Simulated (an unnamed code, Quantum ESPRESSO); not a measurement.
# RbCl (Pm-3m): faulty phonon inputs

What do faulty inputs do to a phonon run on RbCl (Pm-3m)?

Calculated with Quantum ESPRESSO 7.5; DFT LDA, scalar-relativistic, plane waves, GBRV ultrasoft pseudopotentials.

Report form: the programs' logs are mostly left out.

## 1. Set-up

Symmetry: Pm-3m, No. 221, cubic system. Conventional cell: a = 3.783 Å, b = 3.783 Å, c = 3.783 Å, α = 90.00°, β = 90.00°, γ = 90.00°. Rb has 8 Cl at 3.28 Å nearest. Cl has 8 Rb at 3.28 Å nearest. Farther neighbours and most contacts between anions are not listed.

As a file:

```cif
data_structure
_symmetry_space_group_name_H-M 'Pm-3m'
_symmetry_Int_Tables_number 221
_cell_length_a 3.7829
_cell_length_b 3.7829
_cell_length_c 3.7829
_cell_angle_alpha 90.000
_cell_angle_beta 90.000
_cell_angle_gamma 90.000
_cell_volume 54.14
loop_
_atom_site_label
_atom_site_type_symbol
_atom_site_symmetry_multiplicity
_atom_site_Wyckoff_symbol
_atom_site_fract_x
_atom_site_fract_y
_atom_site_fract_z
_atom_site_occupancy
Rb1 Rb 1 a 0.00000 0.00000 0.00000 1
Cl1 Cl 1 b 0.50000 0.50000 0.50000 1
```

## 2. Self-consistent run for the response

Perturbation theory inherits every error of the wavefunctions, so the threshold is set near the limit of the arithmetic. With a gap, occupations are fixed, which also allows the response to an electric field.

Input file scf.in:

```
&control
   calculation = 'scf'
   prefix = 'x'
   outdir = './tmp'
   pseudo_dir = './pseudo'
   tprnfor = .true.
   tstress = .true.
/
&system
   ibrav = 1
   celldm(1) = 7.14872418
   nat = 2
   ntyp = 2
   ecutwfc = 40.0
   ecutrho = 240.0
   occupations = 'fixed'
   nbnd = 10
/
&electrons
   conv_thr = 1.0d-12
   mixing_beta = 0.7
   electron_maxstep = 100
/
ATOMIC_SPECIES
 Rb     85.4678  Rb.upf
 Cl     35.4500  Cl.upf
ATOMIC_POSITIONS crystal
 Rb     0.000000000   0.000000000   0.000000000
 Cl     0.500000000   0.500000000   0.500000000
K_POINTS automatic
 6 6 6 0 0 0
```

On the command line:

```
$ OMP_NUM_THREADS=1 mpirun -n 2 pw.x -nk 2 -in scf.in > scf.out
```

It took 6.2 s on 2 MPI ranks of Intel Xeon Platinum 8488C (Sapphire Rapids), shared host; 9.5 s of CPU time.

This step gave:

```yaml
volume_per_atom: 27.07 Å³
pressure: 0.002 GPa
gap_on_the_k_mesh: 5.109 eV
```

The cell stands at 0.002 GPa, close enough for phonons.

## 3. Phonons on a q mesh

Linear response treats each wavevector in the unit cell, with no supercell; the 2×2×2 mesh fixes the range of the force constants to be had.

Input file ph.in:

```
phonons
&inputph
   prefix = 'x'
   outdir = './tmp'
   fildyn = 'x.dyn'
   tr2_ph = 1.0d-18
   epsil = .true.
   ldisp = .true.
   nq1 = 2
   nq2 = 2
   nq3 = 2
/
```

On the command line:

```
$ OMP_NUM_THREADS=1 mpirun -n 2 ph.x -nk 2 -in ph.in > ph.out
```

Wall time 5.4 min (2 MPI ranks).

Numbers from this step:

- miss of the charge sum rule: 0.003710 e
- largest acoustic frequency at the zone centre before the sum rule: -4.66 cm⁻¹
- highest optical zone-centre mode (no LO-TO term): 120.4 cm⁻¹
- lowest optical zone-centre mode: 120.4 cm⁻¹
- mean high-frequency dielectric constant: 2.913
- largest Born charge in size (third of the trace): 1.237 e
- lowest mode on the q mesh (acoustic ones at the zone centre apart): 55.46 cm⁻¹

Frequencies (cm⁻¹) at each irreducible wavevector; negative means imaginary. Frequencies by wavevector:

```
 q (fractions)  star  mode 1  mode 2  mode 3  mode 4  mode 5  mode 6
         0 0 0     1   -4.66   -4.66   -4.66   120.4   120.4   120.4
      0 0 -0.5     3    60.5    60.5   104.9   104.9   113.2   167.8
   0 -0.5 -0.5     3   55.46   78.91   78.91   95.74     149     149
-0.5 -0.5 -0.5     1   86.39   86.39   86.39   144.5   144.5   144.5
```

Optical modes; normalised displacements of the dynamical-matrix file. Modes at Γ, with each element's share of the kinetic energy:

```
mode  frequency (cm⁻¹)  symmetry  Rb %  Cl %
   1             120.4       T1u    29    71
   2             120.4       T1u    29    71
   3             120.4       T1u    29    71
```

Displacements in mode 2 (120.4 cm⁻¹), the largest set to 1:
```
Rb1  0.00  0.00 -0.42
Cl2  0.00  0.00  1.00
```

Born charge (rows field, columns displacement), before the sum rule (e), principal values of the symmetric part by kind of site:

```
atom  atoms with these values    low  middle   high   mean
 Rb1                        1   1.23    1.23   1.23   1.23
 Cl2                        1  -1.24   -1.24  -1.24  -1.24
```

In full for Rb1:

```
1.23 0.00 0.00
0.00 1.23 0.00
0.00 0.00 1.23
```

High-frequency dielectric tensor:

```
2.91 0.00 0.00
0.00 2.91 0.00
0.00 0.00 2.91
```

The acoustic modes at Γ come out as far as 4.7 cm⁻¹ from zero, where they should vanish, a small numerical error; the Born charges miss their sum rule by 0.0037 e, which is good.

## 4. Self-consistent run for the response: the stress asked of a hybrid functional under k-point pools

scf.in, as its differences from that of step 2:

```diff
@@ -15,2 +15,3 @@
    ecutrho = 240.0
+   input_dft = 'pbe0'
    occupations = 'fixed'
@@ -19,5 +20,5 @@
 &electrons
-   conv_thr = 1.0d-12
+   conv_thr = 1.0d-10
    mixing_beta = 0.7
-   electron_maxstep = 100
+   electron_maxstep = 60
 /
@@ -30,2 +31,2 @@
 K_POINTS automatic
- 6 6 6 0 0 0
+ 2 2 2 0 0 0
```

On the command line:

```
$ OMP_NUM_THREADS=1 mpirun -n 2 pw.x -nk 2 -in scf.in > scf.out
```

Wall time 1.6 s (2 MPI ranks).

The program refused the input: “Error in routine setup (1): stress for hybrid functionals not available with pools”.

The fault: the stress asked of a hybrid functional under k-point pools.

Without stress or pools pw.x would run, but ph.x has no response for exact exchange either; displaced cells are the way.

## 5. Summary of results

| Quantity | Value |
| --- | --- |
| The stress asked of a hybrid functional under k-point pools (pw.x) | refused: Error in routine setup (1): stress for hybrid functionals not available with pools |

What this shows: An error message ends the chain for the stress asked of a hybrid functional under k-point pools.

[Host names and launcher messages were left out of these logs when they were recorded.]

[Logs are printed without paths, hosts, clocks, repeated set-up lines and the standing remarks that a program may print on its own settings, such as how far it seeks lower states.]

[Hosts, paths, dates, database ids (printed as entryN), source tags and the programs' standing remarks are cut or masked in the printed files.]
